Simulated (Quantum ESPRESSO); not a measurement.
# PbS (Galena): functionals and potentials for phonons, part 5 of 6

Aim: how far do the phonons of PbS (Galena) hang on the functional and the potentials?

Quantum ESPRESSO 7.5; DFT LDA, scalar-relativistic, plane waves, PseudoDojo norm-conserving pseudopotentials.

So far. Step 18 (Modes with the sum rule, PBE+D3(BJ), GBRV ultrasoft): With PBE+D3(BJ) and GBRV ultrasoft the highest optical mode lies at 73 cm⁻¹, +5.1 % from the first level, in a cell 4.2 % larger. Step 22 (Zone-centre response, Wu-Cohen GGA, GBRV ultrasoft): The acoustic modes at Γ come out as far as 2.0 cm⁻¹ from zero, where they should vanish, a small numerical error.

The database entry behind the starting cell differs from later determinations by our own check (about 0.1 % short), so it need not match the best structure at ambient conditions.

**23. Modes with the sum rule, Wu-Cohen GGA, GBRV ultrasoft**

Level of this step: DFT Wu-Cohen GGA, scalar-relativistic, plane waves, GBRV ultrasoft pseudopotentials (Quantum ESPRESSO).

Input file dynmat.in:

```
 &input
    fildyn='g.dyn',
    asr='simple',
    fileig='dynmat.eig',
 /
```

Started as:

```bash
dynmat.x -in dynmat.in > dynmat.out
```

Output:

```text
[banner, memory and clock lines left out]
Program DYNMAT v.7.5

     Reading Dynamical Matrix from file g.dyn
     ...Force constants read
     ...epsilon and Z* not read (not found on file)
     A direction for q was not specified:TO-LO splitting will be absent

     Polarizability (A^3 units)
     multiply by 1.000000 for Clausius-Mossotti correction
         0.000000    0.000000    0.000000
         0.000000    0.000000    0.000000
         0.000000    0.000000    0.000000

     IR activities are in (D/A)^2/amu units

# mode   [cm-1]    [THz]      IR
    1      0.00    0.0000    0.0000
    2      0.00    0.0000    0.0000
    3      0.00    0.0000    0.0000
    4     69.88    2.0951    0.0000
    5     69.88    2.0951    0.0000
    6     69.88    2.0951    0.0000
```

Run time: 0.62 s. Hardware: 1 thread of AMD EPYC 9R45, shared host.

This step gave:

| Property | Result |
| --- | --- |
| highest optical zone-centre mode (no LO-TO term) | 69.88 cm⁻¹ |
| lowest optical zone-centre mode | 69.88 cm⁻¹ |

Unit eigenvectors of the mass-weighted matrix after the sum rule; no LO-TO term. Modes at Γ, with each element's share of the kinetic energy:

| mode | frequency (cm⁻¹) | symmetry | Pb % | S % |
| --- | --- | --- | --- | --- |
| 1 | 0.0 | acoustic | 87 | 13 |
| 2 | 0.0 | acoustic | 87 | 13 |
| 3 | 0.0 | acoustic | 87 | 13 |
| 4 | 69.9 | T1u | 13 | 87 |
| 5 | 69.9 | T1u | 13 | 87 |
| 6 | 69.9 | T1u | 13 | 87 |

With Wu-Cohen GGA and GBRV ultrasoft the highest optical mode lies at 70 cm⁻¹, +0.7 % from the first level, in a cell 2.8 % larger.

**24. Check by a frozen phonon, Wu-Cohen GGA, GBRV ultrasoft**

The atoms are moved along one mode, by 0.015 Å at most in any Cartesian component, and the restoring forces give its frequency without the response code: a check of the response kernel of this functional.

Input file frozen.in:

```
 &control
    calculation='scf',
    prefix='x',
    outdir='./tmp',
    pseudo_dir='./pseudo',
    tprnfor=.true.,
 /
 &system
    ibrav=2,
    celldm(1)=11.15041641,
    nat=2,
    ntyp=2,
    ecutwfc=40.0,
    ecutrho=240.0,
    input_dft='wc',
    occupations='smearing',
    smearing='gaussian',
    degauss=0.002,
 /
 &electrons
    conv_thr=1.0d-11,
    mixing_beta=0.7,
    electron_maxstep=100,
 /
ATOMIC_SPECIES
 Pb    207.2000  Pb.upf
 S      32.0600  S.upf
ATOMIC_POSITIONS crystal
 Pb     0.000393389  -0.000393389   0.000393389
 S      0.497457862   0.502542138   0.497457862
K_POINTS automatic
 12 12 12 0 0 0
```

Started as:

```bash
OMP_NUM_THREADS=1 mpirun -n 4 pw.x -nk 4 -in frozen.in > frozen.out
```

Output:

```text
[banners, grids, parts of the stress and lines that vanish by symmetry left out]
[banner, memory and clock lines left out]
Program PWSCF v.7.5

[...]
Exchange-correlation= WC
                           (   1   4  11   4   0   0   0)
[...]
kinetic-energy cutoff     =      40.0000  Ry
     charge density cutoff     =     240.0000  Ry
     scf convergence threshold =      1.0E-11
[...]
Exchange-correlation= WC
                           (   1   4  11   4   0   0   0)
[...]
8 Sym. Ops. (no inversion) found
[...]
number of k points=   163  Gaussian smearing, width (Ry)=  0.0020
[...]
c_bands:  1 eigenvalues not converged
[...]
c_bands:  1 eigenvalues not converged
     c_bands:  1 eigenvalues not converged
[...]
c_bands:  1 eigenvalues not converged
[...]
c_bands:  1 eigenvalues not converged
[...]
c_bands:  1 eigenvalues not converged
[...]
End of self-consistent calculation
[...]
the Fermi energy is     8.8377 ev
!    total energy              =    -188.10559957 Ry
[...]
convergence has been achieved in  11 iterations
[...]
atom    1 type  1   force =     0.00034287    0.00000000    0.00000000
     atom    2 type  2   force =    -0.00034287    0.00000000    0.00000000
     Total force =     0.000485     Total SCF correction =     0.000009

     XML data file, charge density, pseudopotentials, collected wavefunctions
```

Wall time 13 s (4 MPI ranks).

Read from the output:

* frequency from the forces: 70.6 cm⁻¹
* frequency from linear response: 69.9 cm⁻¹

The forces give 70.6 cm⁻¹ against 69.9 cm⁻¹ from linear response after the sum rule.

**25. Relaxation, vdW-DF-cx, GBRV ultrasoft**

The potential files stay those of the level before; they were made for another functional, which input_dft overrides.

This step: DFT vdW-DF-cx, scalar-relativistic, plane waves, GBRV ultrasoft pseudopotentials (Quantum ESPRESSO 7.5).

Input file relax.in:

```
 &control
    calculation='vc-relax',
    prefix='x',
    outdir='./tmp',
    pseudo_dir='./pseudo',
    tprnfor=.true.,
    tstress=.true.,
    forc_conv_thr=2.0d-05,
    etot_conv_thr=1.0d-07,
    nstep=40,
 /
 &system
    ibrav=2,
    celldm(1)=11.04818729,
    nat=2,
    ntyp=2,
    ecutwfc=48,
    ecutrho=288.0,
    input_dft='vdw-df-cx',
    occupations='smearing',
    smearing='gaussian',
    degauss=0.002,
 /
 &electrons
    conv_thr=1.0d-11,
    mixing_beta=0.7,
    electron_maxstep=100,
 /
 &ions
 /
 &cell
    press_conv_thr=0.2,
 /
ATOMIC_SPECIES
 Pb    207.2000  Pb.upf
 S      32.0600  S.upf
ATOMIC_POSITIONS crystal
 Pb     0.000000000   0.000000000   0.000000000
 S      0.500000000   0.500000000   0.500000000
K_POINTS automatic
 12 12 12 0 0 0
```

Started as:

```bash
OMP_NUM_THREADS=1 mpirun -n 4 pw.x -nk 4 -in relax.in > relax.out
```

Output:

```text
[banners, grids, parts of the stress and lines that vanish by symmetry left out]
[banner, memory and clock lines left out]
Program PWSCF v.7.5

[...]
Exchange-correlation= VDW-DF-CX
                           (   1   4  27   0   1   0   0)
[...]
kinetic-energy cutoff     =      48.0000  Ry
     charge density cutoff     =     288.0000  Ry
     scf convergence threshold =      1.0E-11
[...]
energy convergence thresh.=      1.0E-07
     force convergence thresh. =      2.0E-05
     press convergence thresh. =      2.0E-01
     Exchange-correlation= VDW-DF-CX
                           (   1   4  27   0   1   0   0)
[...]
48 Sym. Ops., with inversion, found
[...]
number of k points=    72  Gaussian smearing, width (Ry)=  0.0020
[...]
End of self-consistent calculation
[...]
the Fermi energy is     9.3332 ev
[...]
(   1   4  27   0   1   0   0)
[...]
48 Sym. Ops., with inversion, found
[...]
number of k points=    72  Gaussian smearing, width (Ry)=  0.0020
[...]
c_bands:  1 eigenvalues not converged
     c_bands:  1 eigenvalues not converged
     c_bands:  1 eigenvalues not converged
     c_bands:  1 eigenvalues not converged
     c_bands:  1 eigenvalues not converged
[...]
End of self-consistent calculation
[...]
the Fermi energy is     8.7793 ev
!    total energy              =    -187.89840599 Ry
[...]
convergence has been achieved in  10 iterations
[...]
atom    1 type  1   force =    -0.00000000    0.00000000   -0.00000000
     atom    2 type  2   force =    -0.00000000    0.00000000   -0.00000000
     Total force =     0.000000     Total SCF correction =     0.000000
[...]
total   stress  (Ry/bohr**3)                   (kbar)     P=        0.04
[...]
XML data file, charge density, pseudopotentials, collected wavefunctions
```

The job ended after 71 s (4 MPI ranks; 4.7 min of CPU time).

Step by step:

| step | energy less that of the first step (eV) | largest force (eV/Å) | pressure (GPa) | volume (Å³) |
| --- | --- | --- | --- | --- |
| 1 | 0.0000 | 0.0000 | 2.23 | 49.96 |
| 2 | -0.0066 | 0.0000 | 1.46 | 50.53 |
| 3 | -0.0108 | 0.0000 | 0.67 | 51.16 |
| 4 | -0.0119 | 0.0000 | 0.03 | 51.70 |
| 5 | -0.0119 | 0.0000 | 0.00 | 51.72 |
| 6 | -0.0119 | 0.0000 | 0.00 | 51.72 |
| 7 | -0.0124 | 0.0000 | 0.00 | 51.72 |

| conventional cell, symmetrised | before | after | change |
| --- | --- | --- | --- |
| a (Å) | 5.846 | 5.914 | +1.2 % |
| b (Å) | 5.846 | 5.914 | +1.2 % |
| c (Å) | 5.846 | 5.914 | +1.2 % |
| volume (Å³/atom) | 24.98 | 25.86 | +3.5 % |

The relaxed structure:

```
CELL_PARAMETERS angstrom
-2.95722 0.00000 2.95722
0.00000 2.95722 2.95722
-2.95722 2.95722 0.00000
ATOMIC_POSITIONS crystal
Pb 0.00000 0.00000 0.00000
S 0.50000 0.50000 0.50000
```

Read from the output:

- volume per atom: 25.86 Å³
- pressure: 0.004 GPa
- gap on the k-mesh: 0.2968 eV

The volume changes by +3.5 % from the cell with which this run began.

**26. Self-consistent run for the response, vdW-DF-cx, GBRV ultrasoft**

Input file scf.in:

```
 &control
    calculation='scf',
    prefix='x',
    outdir='./tmp',
    pseudo_dir='./pseudo',
    tprnfor=.true.,
    tstress=.true.,
 /
 &system
    ibrav=2,
    celldm(1)=11.17666971,
    nat=2,
    ntyp=2,
    ecutwfc=40.0,
    ecutrho=240.0,
    input_dft='vdw-df-cx',
    occupations='smearing',
    smearing='gaussian',
    degauss=0.002,
 /
 &electrons
    conv_thr=1.0d-12,
    mixing_beta=0.7,
    electron_maxstep=100,
 /
ATOMIC_SPECIES
 Pb    207.2000  Pb.upf
 S      32.0600  S.upf
ATOMIC_POSITIONS crystal
 Pb     0.000000000   0.000000000   0.000000000
 S      0.500000000   0.500000000   0.500000000
K_POINTS automatic
 12 12 12 0 0 0
```

Started as:

```bash
OMP_NUM_THREADS=1 mpirun -n 4 pw.x -nk 4 -in scf.in > scf.out
```

Output:

```text
[banners, grids, parts of the stress and lines that vanish by symmetry left out]
[banner, memory and clock lines left out]
Program PWSCF v.7.5

[...]
Exchange-correlation= VDW-DF-CX
                           (   1   4  27   0   1   0   0)
[...]
kinetic-energy cutoff     =      40.0000  Ry
     charge density cutoff     =     240.0000  Ry
     scf convergence threshold =      1.0E-12
[...]
Exchange-correlation= VDW-DF-CX
                           (   1   4  27   0   1   0   0)
[...]
48 Sym. Ops., with inversion, found
[...]
number of k points=    72  Gaussian smearing, width (Ry)=  0.0020
[...]
End of self-consistent calculation
[...]
the Fermi energy is     8.7802 ev
!    total energy              =    -187.89815596 Ry
[...]
convergence has been achieved in  13 iterations
[...]
atom    1 type  1   force =     0.00000000    0.00000000    0.00000000
     atom    2 type  2   force =     0.00000000    0.00000000    0.00000000
     Total force =     0.000000     Total SCF correction =     0.000000
[...]
total   stress  (Ry/bohr**3)                   (kbar)     P=        0.40
[...]
XML data file, charge density, pseudopotentials, collected wavefunctions
```

Run time: 28 s. Hardware: 4 MPI ranks.

Numbers from this step:

| Item | Value |
| --- | --- |
| pressure | 0.04 GPa |

**27. Self-consistent run for the response, vdW-DF-cx, GBRV ultrasoft**

Changes to scf.in since step 26:

```diff
@@ -16,5 +16,4 @@
     input_dft='vdw-df-cx',
-    occupations='smearing',
-    smearing='gaussian',
-    degauss=0.002,
+    occupations='fixed',
+    nbnd=12,
  /
```

Output:

```text
[banners, grids, parts of the stress and lines that vanish by symmetry left out]
[banner, memory and clock lines left out]
Program PWSCF v.7.5

[...]
Exchange-correlation= VDW-DF-CX
                           (   1   4  27   0   1   0   0)
[...]
kinetic-energy cutoff     =      40.0000  Ry
     charge density cutoff     =     240.0000  Ry
     scf convergence threshold =      1.0E-12
[...]
Exchange-correlation= VDW-DF-CX
                           (   1   4  27   0   1   0   0)
[...]
48 Sym. Ops., with inversion, found
[...]
number of k points=    72
[...]
c_bands:  1 eigenvalues not converged
     c_bands:  2 eigenvalues not converged
     c_bands:  2 eigenvalues not converged
     c_bands:  1 eigenvalues not converged
[...]
c_bands:  2 eigenvalues not converged
     c_bands:  2 eigenvalues not converged
[...]
End of self-consistent calculation
[...]
highest occupied, lowest unoccupied level (ev):     8.6419    8.9387
!    total energy              =    -187.89815596 Ry
[...]
convergence has been achieved in  17 iterations
[...]
atom    1 type  1   force =     0.00000000    0.00000000    0.00000000
     atom    2 type  2   force =     0.00000000    0.00000000    0.00000000
     Total force =     0.000000     Total SCF correction =     0.000000
[...]
total   stress  (Ry/bohr**3)                   (kbar)     P=        0.40
[...]
XML data file, charge density, pseudopotentials, collected wavefunctions
```

Elapsed: 30 s, on 4 MPI ranks.

**28. Zone-centre response, vdW-DF-cx, GBRV ultrasoft**

It starts from a fresh copy of the ground state of step 27.

Input file ph.in:

```
phonons
 &inputph
    prefix='x',
    outdir='./tmp',
    fildyn='g.dyn',
    tr2_ph=1.0d-18,
    epsil=.true.,
 /
0.000000000000 0.000000000000 0.000000000000
```

Started as:

```bash
OMP_NUM_THREADS=1 mpirun -n 4 ph.x -nk 4 -in ph.in > ph.out
```

Output:

```text
[banners, grids, parts of the stress and lines that vanish by symmetry left out]
[banner, memory and clock lines left out]
Program PHONON v.7.5

[...]
Exchange-correlation= VDW-DF-CX
                           (   1   4  27   0   1   0   0)
[...]
kinetic-energy cut-off    =      40.0000  Ry
     charge density cut-off    =     240.0000  Ry
     convergence threshold     =      1.0E-18
[...]
Exchange-correlation= VDW-DF-CX
                           (   1   4  27   0   1   0   0)
[...]
q = (   0.0000000   0.0000000   0.0000000 )
     49 Sym.Ops. (with q -> -q+G )
     G cutoff =  759.4100  (  22075 G-vectors)     FFT grid: ( 40, 40, 40)
     G cutoff =  506.2734  (  11935 G-vectors)  smooth grid: ( 32, 32, 32)
     number of k points=    72
[...]
Mode symmetry, O_h (m-3m)  point group:
[...]
Dielectric constant
[...]
End of electric fields calculation
          Dielectric constant in cartesian axis
[...]
Ey  (       -0.00000        4.27602        0.00000 )
      Ez  (       -0.00000        0.00000        4.27602 )
           atom    2  S     Mean Z*:       -4.27945
      Ex  (       -4.27945        0.00000        0.00000 )
      Ey  (        0.00000       -4.27945       -0.00000 )
      Ez  (        0.00000       -0.00000       -4.27945 )
          Effective charges Sum: Mean:       -0.00343
[...]
Effective charges (d Force / dE) in cartesian axis with asr applied:
           atom    1  Pb    Mean Z*:        4.27774
[...]
atom    2  S     Mean Z*:       -4.27774
[...]
q = (    0.000000000   0.000000000   0.000000000 )
[...]
freq (    1) =       0.598835 [THz] =      19.974982 [cm-1]
     freq (    2) =       0.598835 [THz] =      19.974982 [cm-1]
     freq (    3) =       0.598835 [THz] =      19.974982 [cm-1]
     freq (    4) =       2.482976 [THz] =      82.823162 [cm-1]
     freq (    5) =       2.482976 [THz] =      82.823162 [cm-1]
     freq (    6) =       2.482976 [THz] =      82.823162 [cm-1]
[...]
Mode symmetry, O_h (m-3m)  point group:
     freq (   1-   3) =         20.0  [cm-1]   --> T_1u G_15  G_4- I
     freq (   4-   6) =         82.8  [cm-1]   --> T_1u G_15  G_4- I
```

Run time: 2.5 min. Hardware: 4 MPI ranks.

This step gave:

- miss of the charge sum rule: 0.003430 e
- largest acoustic frequency at the zone centre before the sum rule: 19.97 cm⁻¹
- highest optical zone-centre mode (no LO-TO term): 82.82 cm⁻¹
- lowest optical zone-centre mode: 82.82 cm⁻¹
- mean high-frequency dielectric constant: 21.08
- largest Born charge in size (third of the trace): 4.279 e

Born charge (rows field, columns displacement), before the sum rule (e), principal values of the symmetric part by kind of site:

| atom | atoms with these values | low | middle | high | mean |
| --- | --- | --- | --- | --- | --- |
| Pb1 | 1 | 4.28 | 4.28 | 4.28 | 4.28 |
| S2 | 1 | -4.28 | -4.28 | -4.28 | -4.28 |

In full for S2:

```
-4.28  0.00  0.00
 0.00 -4.28  0.00
 0.00  0.00 -4.28
```

The acoustic modes at Γ come out as far as 20.0 cm⁻¹ from zero, where they should vanish, a sizeable error of basis and grid or of the response kernel of this functional; the Born charges miss their sum rule by 0.0034 e, which is good.

**29. Modes with the sum rule, vdW-DF-cx, GBRV ultrasoft**

Changes to dynmat.in since step 23:

```diff
@@ -4,2 +4,3 @@
     fileig='dynmat.eig',
+    lperm=.true.,
  /
```

Started as:

```bash
dynmat.x -in dynmat.in > dynmat.out
```

Output:

```text
[banners, grids, parts of the stress and lines that vanish by symmetry left out]
[banner, memory and clock lines left out]
Program DYNMAT v.7.5

     Reading Dynamical Matrix from file g.dyn
     ...Force constants read
     ...epsilon and Z* read
     A direction for q was not specified:TO-LO splitting will be absent

     Polarizability (A^3 units)
     multiply by 0.129956 for Clausius-Mossotti correction
        82.667930   -0.000000   -0.000000
        -0.000000   82.667930    0.000000
[...]
IR activities are in (D/A)^2/amu units

# mode   [cm-1]    [THz]      IR
    1     -0.00   -0.0000    0.0000
    2      0.00    0.0000    0.0000
    3      0.00    0.0000    0.0000
    4     75.32    2.2581   15.2060
    5     75.32    2.2581   15.2060
    6     75.32    2.2581   15.2060

Electronic dielectric permittivity tensor (relative, adimensional)
[...]
... with zone-center polar mode contributions
[...]
0.000000  131.606037    0.000000
        -0.000000    0.000000  131.606037
```

Run time: 0.63 s. Hardware: 1 thread.

Read from the output:

| Item | Value |
| --- | --- |
| highest optical zone-centre mode (no LO-TO term) | 75.32 cm⁻¹ |
| lowest optical zone-centre mode | 75.32 cm⁻¹ |
| mean static dielectric constant | 131.6 |

Unit eigenvectors of the mass-weighted matrix after the sum rule; no LO-TO term. Modes at Γ, with each element's share of the kinetic energy:

| mode | frequency (cm⁻¹) | symmetry | Pb % | S % |
| --- | --- | --- | --- | --- |
| 1 | 0.0 | acoustic | 87 | 13 |
| 2 | 0.0 | acoustic | 87 | 13 |
| 3 | 0.0 | acoustic | 87 | 13 |
| 4 | 75.3 | T1u | 13 | 87 |
| 5 | 75.3 | T1u | 13 | 87 |
| 6 | 75.3 | T1u | 13 | 87 |

With vdW-DF-cx and GBRV ultrasoft the highest optical mode lies at 75 cm⁻¹, +8.6 % from the first level, in a cell 3.5 % larger.

**30. A frozen mode, vdW-DF-cx, GBRV ultrasoft**

The atoms are moved along one mode, by 0.015 Å at most in any Cartesian component, and the restoring forces give its frequency without the response code: a check of the response kernel of this functional.

Input file frozen.in:

```
 &control
    calculation='scf',
    prefix='x',
    outdir='./tmp',
    pseudo_dir='./pseudo',
    tprnfor=.true.,
 /
 &system
    ibrav=2,
    celldm(1)=11.17666971,
    nat=2,
    ntyp=2,
    ecutwfc=40.0,
    ecutrho=240.0,
    input_dft='vdw-df-cx',
    occupations='fixed',
    nbnd=12,
 /
 &electrons
    conv_thr=1.0d-11,
    mixing_beta=0.7,
    electron_maxstep=100,
 /
ATOMIC_SPECIES
 Pb    207.2000  Pb.upf
 S      32.0600  S.upf
ATOMIC_POSITIONS crystal
 Pb    -0.000392465  -0.000392465   0.000392465
 S      0.502536166   0.502536166   0.497463834
K_POINTS automatic
 12 12 12 0 0 0
```

Started as:

```bash
OMP_NUM_THREADS=1 mpirun -n 4 pw.x -nk 4 -in frozen.in > frozen.out
```

Output:

```text
[banners, grids, parts of the stress and lines that vanish by symmetry left out]
[banner, memory and clock lines left out]
Program PWSCF v.7.5

[...]
Exchange-correlation= VDW-DF-CX
                           (   1   4  27   0   1   0   0)
[...]
kinetic-energy cutoff     =      40.0000  Ry
     charge density cutoff     =     240.0000  Ry
     scf convergence threshold =      1.0E-11
[...]
Exchange-correlation= VDW-DF-CX
                           (   1   4  27   0   1   0   0)
[...]
8 Sym. Ops. (no inversion) found
[...]
number of k points=   163
[...]
c_bands:  1 eigenvalues not converged
[...]
c_bands:  2 eigenvalues not converged
     c_bands:  2 eigenvalues not converged
     c_bands:  1 eigenvalues not converged
[...]
c_bands:  1 eigenvalues not converged
     c_bands:  1 eigenvalues not converged
[...]
End of self-consistent calculation
[...]
highest occupied, lowest unoccupied level (ev):     8.6397    8.9411
!    total energy              =    -187.89814960 Ry
[...]
convergence has been achieved in  26 iterations
[...]
atom    1 type  1   force =     0.00000000    0.00000000    0.00038577
     atom    2 type  2   force =     0.00000000    0.00000000   -0.00038577
     Total force =     0.000546     Total SCF correction =     0.000014

     XML data file, charge density, pseudopotentials, collected wavefunctions
```

Elapsed: 42 s, on 4 MPI ranks; 2.8 min of CPU time.

Numbers from this step:

- gap on the k-mesh: 0.3014 eV
- frequency from the forces: 74.9 cm⁻¹
- frequency from linear response: 75.3 cm⁻¹

The forces give 74.9 cm⁻¹ against 75.3 cm⁻¹ from linear response after the sum rule and 82.8 cm⁻¹ before it.

(Part 5 of 6 ends here.)

[Host names and launcher messages were left out of these logs when they were recorded.]

[Logs are printed without paths, hosts, clocks, repeated set-up lines and the standing remarks that a program may print on its own settings, such as how far it seeks lower states.]

[Hosts, paths, dates, database ids (printed as entryN), source tags and the programs' standing remarks are cut or masked in the printed files.]
